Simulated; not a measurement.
System: GdZnPO, space group R-3m.

It takes space group R-3m (No. 166, trigonal). The conventional cell has a = 3.935 Å, b = 3.935 Å, c = 30.653 Å, α = 90.00°, β = 90.00°, γ = 120.00°. Nearest to Gd lie 4 O at 2.30 to 2.35 Å and 3 P at 3.03 Å. Zn has 4 P at 2.39 to 2.57 Å nearest. P has 4 Zn at 2.39 to 2.57 Å and 3 Gd at 3.03 Å nearest. Nearest to O lie 4 Gd at 2.30 to 2.35 Å. Farther neighbours and most contacts between anions are not listed.

```xyz
8
Lattice="1.9677 1.1361 10.2175 -1.9677 1.1361 10.2175 0.0000 -2.2722 10.2175" Properties=species:S:1:pos:R:3 pbc="T T T"
Gd    0.0000    0.0000   11.6597
Gd    0.0000    0.0000   18.9929
Zn    0.0000    0.0000   24.6361
Zn    0.0000    0.0000    6.0164
P     0.0000    0.0000    3.4479
P     0.0000    0.0000   27.2046
O     0.0000    0.0000   21.2945
O     0.0000    0.0000    9.3580
```

Computed with an electronic-structure code: PBEsol with U = 6 eV on Gd f; plane-wave spin-polarised DFT, collinear, default PAW files, self-consistent single point. Settings: cutoff 420 eV, 10×10×10 k-mesh, Fermi-Dirac occupations, smearing width 0.1 eV, initial order antiferro +-, supercell matrix ([1, 0, 0], [0, 1, 0], [0, 0, 1]), start orbitals atoms, starting moments 7 -7 0 0 0 0 0 0 μB. Functional: PBEsol with U = 6 eV on Gd f. The cell is a computed entry of a database, at its computed volume; whether it is the phase that this substance takes at low temperature was not checked, so the results belong to this structure alone. The 4f shell is half filled, so it carries no orbital moment to first order.

Q: Give the site moment at this level of theory.

By Hund's rule a half-filled 4f shell holds seven parallel spins, so Gd carries about 7 μB. Opposed moments of equal size cancel, so the cell has no net moment. Symmetry leaves 4 kinds of site among the 8 atoms, and equivalent atoms carry values of equal size. Of the site moment by atom, the largest in size is 6.86 μB, on Gd1.

Site moment by atom:

| atom | site moment (μB) |
| --- | --- |
| Gd1 | 6.86 |
| Gd2 | -6.86 |
| Zn3 | 0.00 |
| Zn4 | 0.00 |
| P5 | -0.01 |
| P6 | 0.01 |
| O7 | -0.02 |
| O8 | 0.02 |

The run (SCF, PBEsol+U, spin-polarised, GdZnPO, 8 atoms, k-mesh 10×10×10, cutoff 420 eV) took 83 s on 4 threads of Arm Neoverse V2, shared host.

[Logs and program files are shortened in this print: banners, set-up blocks, solver, clock and traceback lines can be left out without a mark of their own.]

[Logs are printed without paths, hosts, clocks, repeated set-up lines and the standing remarks that a program may print on its own settings, such as how far it seeks lower states.]

[Hosts, paths, dates, database ids (printed as entryN), source tags and the programs' standing remarks are cut or masked in the printed files.]

[Where a cell is said to come from a database of computed structures, the database is the Materials Project.]
